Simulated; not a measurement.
# Charge state 0 of V_O in SiO2 (P3_121), part 2 of 2

One charge state (0) of a vacancy in SiO2 (P3_121), run in a cell of 72 host atoms with 1 O taken out.

Plane-wave PAW DFT, r2SCAN; relaxation and single points of a defect supercell.

So far. Step 2 (Relaxing the atoms, r2SCAN): Among the atoms that came to bonding distance: Si10–Si29 2.44 Å (from 3.06).

### 3. Levels and charges at this geometry

Level of this step: plane-wave PAW DFT, r2SCAN; single point of a neutral defect supercell on the structure relaxed with r2SCAN; PAW set soft_1.

Defect states can disperse in a cell of this size, so the energy is taken again at a 2×2×2 shifted mesh, on the relaxed structure. This run also reports how far each state near the gap is spread.

The sampling is now a 2×2×2 shifted mesh.

The input, q0.point/input.yaml:

```yaml
crystal:
  checkpoint: "../q0.relax.run"
  host: checkpoint
basis:
  ecutwfc: 500
  xc_grid: 2
hamiltonian:
  xc: r2scan
  pseudopotentials: { kind: paw, paw: { folder: soft_1 } }
kpoints:
  mp_grid: { grid: [2, 2, 2], shift: [0.5, 0.5, 0.5] }
scf:
  occupations: { method: fermi_dirac, width: 0.01 }
  max_iter: 80
output:
  forces: true
  eigenvalues: true
  charged_corrections:
    epsilon: [2.49, 2.49, 2.52]
    static_epsilon: [4.64, 4.64, 4.86]
    defect_position: [0.293394, 0.427913, 0.558959]
  eigenstates: { localisation: true }
  populations: true
  band_densities: [{ bands: [v1, v1] }, { bands: [c1, c1] }]
  write_density: true
  write_potential: true
  volumetric_format: npy
  elf: true
checkpoint:
  read: "../q0.relax.run"
  write: "../q0.point.run"
  compress: false
  write_wavefunctions: false
  write_every: 100000
```

The run is started by

```console
dft run input.yaml --threads 8 --pin off --max-ram 22609MiB --backend cpu --events-out ev --progress --plain --runs-dir out
```

Numbers of over 12 decimals in the logs are rounded to 6 here.

The log of the run:

```text
[...]
crystal.checkpoint: the structure is that of <dir>, a `relax` run, at its step 7: its result, under r2scan at a charge of 0 e; 71 atoms read, 0 with a starting moment; crystal.structure_sha256 for this input is
[...]
Crystal: 71 atoms, lattice volume = 908.797 Å³
Basis set: ecut = 500 eV, 23025 PW (Γ), exchange–correlation on 144×144×160 points (8 copies of the dense FFT grid, shifted against one another)
Bands: 260, of which v1, the nominal top of the filled ones, is band 189 counted from 1 (188 counted from 0)
Symmetry: 1 space group operations
[...]
k-points: 4 of 8 (time reversal used)
[...]
Stability of the state it starts from, as read at its close in the unpolarized treatment: not read negative (Ritz values of 1 − χ₀K, real part plus size of imaginary part, from 0.94 to 1.1, by its mixing steps under no symmetry)
[...]
SCF iter   4: F=-42150.729369 eV  HF=-42150.729369 eV  |F-HF|=9.87e-9  |Δ(HF+E_count)|=   4.85e-8  Δρ=1.76e-6  dr2=2.45e-8  dr2_τ=1.23e-9  ethr=2.65e-11  ⟨swp⟩=14.0  Hψ=8256  notcnv=0
SCF 1 converged in 4 iterations: F = -42150.729369 eV  dr2 = 2.45e-8
[...]
SCF converged after 4 iterations
Free energy (F): -42150.729369 eV
[...]
Internal energy: -42150.729369 eV  (E = F + TS)
E sigma→0 (E₀):  -42150.729369 eV
Fermi energy:    5.728151 eV
[...]
--- Forces (eV/Å), atoms counted from 1 ---
  atom   1  Si    -0.00222100    -0.00206450    -0.00112173
  atom   2  Si    -0.00129347    -0.00251797    -0.00306782
  [... 1 atom left out ...]
  atom   4  O     -0.00029781    -0.00275298     0.00502254
  [... 4 atoms left out ...]
  atom   9  O     -0.00187858    -0.00314453     0.00022016
  atom  10  Si    -0.00076555     0.00551697    -0.00143613
  [... 3 atoms left out ...]
  atom  14  O     -0.00287403     0.00418054    -0.00166193
  atom  15  O     -0.00592923     0.00624094    -0.00930666
  [... 9 atoms left out ...]
  atom  25  O      0.00733993     0.00109989     0.00024123
  [... 1 atom left out ...]
  atom  27  Si     0.00191686    -0.00233705    -0.00364174
  [... 1 atom left out ...]
  atom  29  Si     0.00066813    -0.00726544     0.00720258
  [... 3 atoms left out ...]
  atom  33  O      0.00130997    -0.00360168     0.00022128
  atom  34  O      0.00546547     0.00311918    -0.00232187
  [... 37 atoms left out ...]
  max |Σ_I F_I| component: 1.33e-3 eV/Å
--- Band table (eV) ---
[...]
[... further k-points left out ...]
--- Löwdin populations: 71 sites ---
  site symbol       q [e]
     0     Si      2.2000
     1     Si      2.2018
  [... 1 atom left out ...]
     3      O      6.7849
  [... 4 atoms left out ...]
     8      O      6.7841
     9     Si      2.6176
  [... 3 atoms left out ...]
    13      O      6.7866
    14      O      6.7878
  [... 9 atoms left out ...]
    24      O      6.7933
  [... 1 atom left out ...]
    26     Si      2.2018
  [... 1 atom left out ...]
    28     Si      2.6000
  [... 3 atoms left out ...]
    32      O      6.7865
    33      O      6.7822
  [... 37 atoms left out ...]
  spilling = 0.013703 (of n_electrons = 378.000000)
--- Band densities, each state counted as filled ---
  window                                       electrons  max residual (eV)  cut levels
  bands: [v1, v1]                               2.000000             1.9e-9           0
  bands: [c1, c1]                               2.000000             2.0e-4           0
```

Wall time 61 s (8 threads of Arm Neoverse V2, shared host); peak memory 5.3 GiB.

Reading the cycles: dr2 is the Hartree energy of the density residual (eV), the measure of convergence; HF is the Harris–Foulkes estimate of the energy, which meets the free energy F at convergence.

Under r2SCAN at a 2×2×2 shifted mesh the largest force component on this structure is 0.01 eV/Å.

From eigenstates.tsv, first k-point; energies on the run's zero. The participation number counts the atoms that a state is spread over, of 71; bands count from 0.

| spin | band | energy (eV) | occupation | participation | largest share on | share |
| --- | --- | --- | --- | --- | --- | --- |
| both | 183 | 1.811 | 2.00 | 38.5 | O26 | 0.05 |
| both | 184 | 1.844 | 2.00 | 35.1 | O49 | 0.05 |
| both | 185 | 1.870 | 2.00 | 37.7 | O66 | 0.05 |
| both | 186 | 1.883 | 2.00 | 34.4 | O26 | 0.08 |
| both | 187 | 1.934 | 2.00 | 30.8 | O9 | 0.09 |
| both | 188 | 2.515 | 2.00 | 8.0 | Si10 | 0.21 |
| both | 189 | 9.174 | 0.00 | 25.5 | Si29 | 0.12 |
| both | 190 | 9.378 | 0.00 | 10.6 | Si29 | 0.20 |
| both | 191 | 9.619 | 0.00 | 21.9 | Si10 | 0.14 |
| both | 192 | 9.957 | 0.00 | 39.0 | Si29 | 0.08 |
| both | 193 | 10.307 | 0.00 | 49.8 | O5 | 0.04 |

Under r2SCAN at the first k-point of a 2×2×2 shifted mesh, the highest filled state is spread over 8 of 71 atoms, and the lowest empty one, 6.66 eV above it, is spread over 26 of 71 atoms.

Löwdin populations of the atoms near the centre, and their excess over far atoms of the same element, which can also hold differences between inequivalent host sites (the log counts sites from 0):

| atom | distance from the centre (Å) | electrons | excess |
| --- | --- | --- | --- |
| Si29 | 1.26 | 2.600 | 0.402 |
| Si10 | 1.41 | 2.618 | 0.419 |
| O33 | 2.14 | 6.787 | -0.005 |
| O9 | 2.41 | 6.784 | -0.008 |
| O4 | 2.44 | 6.785 | -0.007 |
| O34 | 2.45 | 6.782 | -0.010 |
| O14 | 2.55 | 6.787 | -0.005 |
| O15 | 2.69 | 6.788 | -0.004 |

Smooth density of the highest filled band in the bc plane at fractional x = 0.293, through the centre, with atoms of Si and O within 0.45 Å of it.

Ten steps, logarithmic in the rise over the least value, from '0' (0.00 Å⁻³) to '9' (0.30 Å⁻³), each cell a mean:
```
0000000000000000000000000000
0000000000000000000000000000
0000000000000000000000000000
0000000000000011100000000000
0000000000000012210000000000
0000000000000001110000000000
0000000001221010000000000000
0000232024666311001100000000
0000454147898731101221013300
1111353268999852341221136542
1011011258999751453111123564
0000001236887530232000000232
0000000113554310011000000000
0000000000121100000000000000
0000000000000000000000000000
0000000000000000000000000000
0121000000000000000000000000
0010000000000000000000000000
0000000000000000000000000000
0000000000000000000000000000
0000000000000000000000000000
0000000000000000000000000000
0000000000000000000000000000
0000000000000000000000000000
```
Columns run along b (9.8 Å), rows up along c (10.8 Å). Atoms in or near the plane, at fractional coordinates: Si at (0.26, 0.00), O at (0.42, 0.06), Si at (0.28, 0.52), Si at (0.76, 0.00), O at (0.93, 0.07), Si at (0.75, 0.50), Si at (0.47, 0.65), O at (0.90, 0.57).

Smooth density of the lowest empty band in the bc plane at fractional x = 0.293, through the centre, with atoms of Si and O within 0.45 Å of it.

Values in units of 1e-2 Å⁻³, 13 rows by 16 columns, each cell a mean:
```
0.2 0.2 0.2 0.1 0.1 0.2 0.1 0.1 0.2 0.2 0.1 0.1 0.1 0.4 0.2 0.1
0.1 0.1 0.1 0.1 0.1 0.2 0.2 0.2 0.2 0.2 0.2 0.1 0.1 0.2 0.2 0.1
0.1 0.0 0.1 0.2 0.2 0.2 0.2 0.1 0.1 0.1 0.2 0.2 0.2 0.2 0.2 0.1
0.1 0.1 0.1 0.1 0.3 0.5 0.8 0.4 0.1 0.1 0.1 0.2 0.2 0.2 0.2 0.1
0.4 0.4 0.2 0.1 0.4 1.0 1.3 1.7 1.4 0.3 0.1 0.1 0.2 0.1 0.2 0.1
0.2 0.3 0.1 0.1 0.5 0.8 0.7 1.8 1.9 0.4 0.9 0.2 0.2 0.2 1.1 0.2
0.1 0.2 0.1 0.1 0.2 1.0 1.5 1.3 0.9 0.3 0.1 0.1 0.1 0.2 0.1 0.1
0.1 0.2 0.2 0.1 0.1 0.4 0.7 0.7 0.5 0.4 0.3 0.2 0.2 0.3 0.2 0.2
0.1 0.1 0.1 0.1 0.1 0.2 0.2 0.2 0.1 0.1 0.2 0.2 0.2 0.2 0.2 0.1
0.2 0.2 0.1 0.2 0.2 0.2 0.2 0.1 0.1 0.1 0.1 0.2 0.2 0.3 0.3 0.2
0.2 0.2 0.1 0.1 0.2 0.2 0.2 0.2 0.2 0.2 0.1 0.1 0.2 0.2 0.2 0.3
0.2 0.2 0.0 0.0 0.1 0.1 0.5 0.4 0.2 0.2 0.1 0.0 0.1 0.1 0.8 0.5
0.1 0.1 0.1 0.1 0.1 0.1 0.5 0.5 0.1 0.1 0.1 0.1 0.2 0.1 0.7 0.5
```
Columns run along b (9.8 Å), rows up along c (10.8 Å). Atoms in or near the plane, at fractional coordinates: Si at (0.26, 0.00), O at (0.42, 0.06), Si at (0.28, 0.52), Si at (0.76, 0.00), O at (0.93, 0.07), Si at (0.75, 0.50), Si at (0.47, 0.65), O at (0.90, 0.57).

Electrostatic potential energy in the bc plane at fractional x = 0.293, through the centre, with atoms of Si and O within 0.45 Å of it. With pseudopotentials it is smooth inside the atoms' cores, unlike the true potential.

Ten even steps from '_' (-32 eV) to '@' (10 eV), each cell a mean:
```
@@@@@@@@%%**::____..**%%@@@@@@@@@@@@%%**....__..**%%@@@@
@@@@@@@@@@%%**====**%%@@@@@@@@@@@@@@@@%%**====**%%@@@@@@
@@@@@@@@@@@@%%%%%%%%@@@@@@@@@@@@@@@@@@@@%%%%%%%%@@@@@@@@
@@@@@@@@@@@@@@@@@@@@@@@@@@@@@@@@@@@@@@@@@@@@@@@@@@@@@@@@
##**%%@@@@@@@@@@@@@@@@@@@@@@%%@@@@@@@@@@@@@@@@@@@@@@@@@@
++==##@@@@@@@@@@@@@@@@@@%%%%**##@@@@@@@@@@@@@@@@@@@@@@%%
::::++%%@@@@@@@@@@@@@@%%**++==**%%@@@@@@@@@@@@@@@@@@##++
____--##%%@@@@@@@@@@%%##::____::**%%@@@@@@@@@@@@@@%%**::
....==######%%%%%%%%%%**::____..**%%%%@@@@@@@@@@##++==--
****####++**##**==**##%%**--::++**++==##%%####**..____==
@@@@@@@@%%##==______==%%%%%%%%%%%%**++**--..::==______**
@@@@@@@@@@##--..--__::##@@@@@@@@@@@@%%==__::....++++##@@
@@@@@@@@@@%%++::....++%%@@@@@@@@@@@@%%==__..__::##@@@@@@
@@@@@@@@@@@@%%##**##%%@@@@@@@@@@@@@@%%##++----**%%@@@@@@
@@@@@@@@@@@@@@@@@@@@@@@@@@@@@@@@@@@@@@@@%%%%%%%%@@@@@@@@
@@%%@@@@@@@@@@@@@@@@@@@@@@@@@@@@@@@@@@@@@@@@@@@@@@@@@@@@
**--++%%@@@@@@@@@@@@@@@@@@@@%%##%%@@@@@@@@@@@@@@@@@@@@@@
++::==%%@@@@@@@@@@@@@@@@@@%%**==**%%@@@@@@@@@@@@@@@@@@%%
--::++%%@@@@@@@@@@@@@@@@%%++--::++##@@@@@@@@@@@@@@@@##++
____::##%%@@@@@@@@@@@@%%**::____::**%%@@@@@@@@@@@@%%##::
..__--##%%%%@@@@@@@@@@##**--____--####%%@@@@@@@@@@##++--
****##%%%%%%%%####%%++..__::++**##%%##########%%==____::
%%%%@@@@%%##==....==::____..%%%%@@@@%%##==....--::____::
@@@@@@@@%%++......__==----**@@@@@@@@%%++..::::__======##
```
Columns run along b (9.8 Å; values clipped at the 3rd and 97th percentile), rows up along c (10.8 Å). Atoms in or near the plane, at fractional coordinates: Si at (0.26, 0.00), O at (0.42, 0.06), Si at (0.28, 0.52), Si at (0.76, 0.00), O at (0.93, 0.07), Si at (0.75, 0.50), Si at (0.47, 0.65), O at (0.90, 0.57).

From the caveats of place-levels on the r2SCAN run of this state at a 2×2×2 shifted mesh, each cut to its opening words:

- charge 0: its displacements don't fall off away from the defect: farther atoms stand 0.052 Å off the host's places

### 4. Outcome

| Quantity | Value |
| --- | --- |
| charge | 0 |
| total moment | none, the run has no spin polarisation |
| energy gained in the first finished relaxation of this state as set up | 3.73 eV, from the randomly displaced start |
| largest displacement from the ideal sites | 0.54 Å |
| atoms nearest to the centre | Si 1.26, Si 1.41, O 2.14, O 2.41, O 2.44, O 2.45 Å |
| highest filled state at the first k-point | spread over 8 of 71 atoms |
| lowest empty state at the first k-point | 6.66 eV above it, spread over 26 of 71 atoms |

At charge 0 the cell relaxes by 3.73 eV from its start (a figure that depends in part on that start) in its first finished relaxation; after the last one (r2SCAN) atoms stand up to 0.54 Å from the ideal sites; at the first k-point the highest filled state is spread over 8 of 71 atoms and the lowest empty one lies 6.66 eV above it. place-levels (r2SCAN) holds charge 0 at 0 μB, and puts (+1/0) at 0.80 eV (no change of the lowest state) and (0/−1) at 6.77 eV above the valence top, with a gap of 6.60 eV. The energy fell by 3.732 eV from the randomly displaced start; against the sites as typed, O33 ends farthest off, by 0.54 Å, once the mean shift is taken out. What this leaves open: r2SCAN makes the gap too small and tends to spread out bound carriers.

[Logs are printed without paths, hosts, clocks, repeated set-up lines and the standing remarks that a program may print on its own settings, such as how far it seeks lower states.]

[Hosts, paths, dates, database ids (printed as entryN), source tags and the programs' standing remarks are cut or masked in the printed files.]

[A defect's name tells the site on which it was built; relaxed atoms can leave that site.]

[For some hosts the program warned that the k-mesh of the response run may be too coarse for force constants and the static dielectric constant; such warnings are not shown here.]
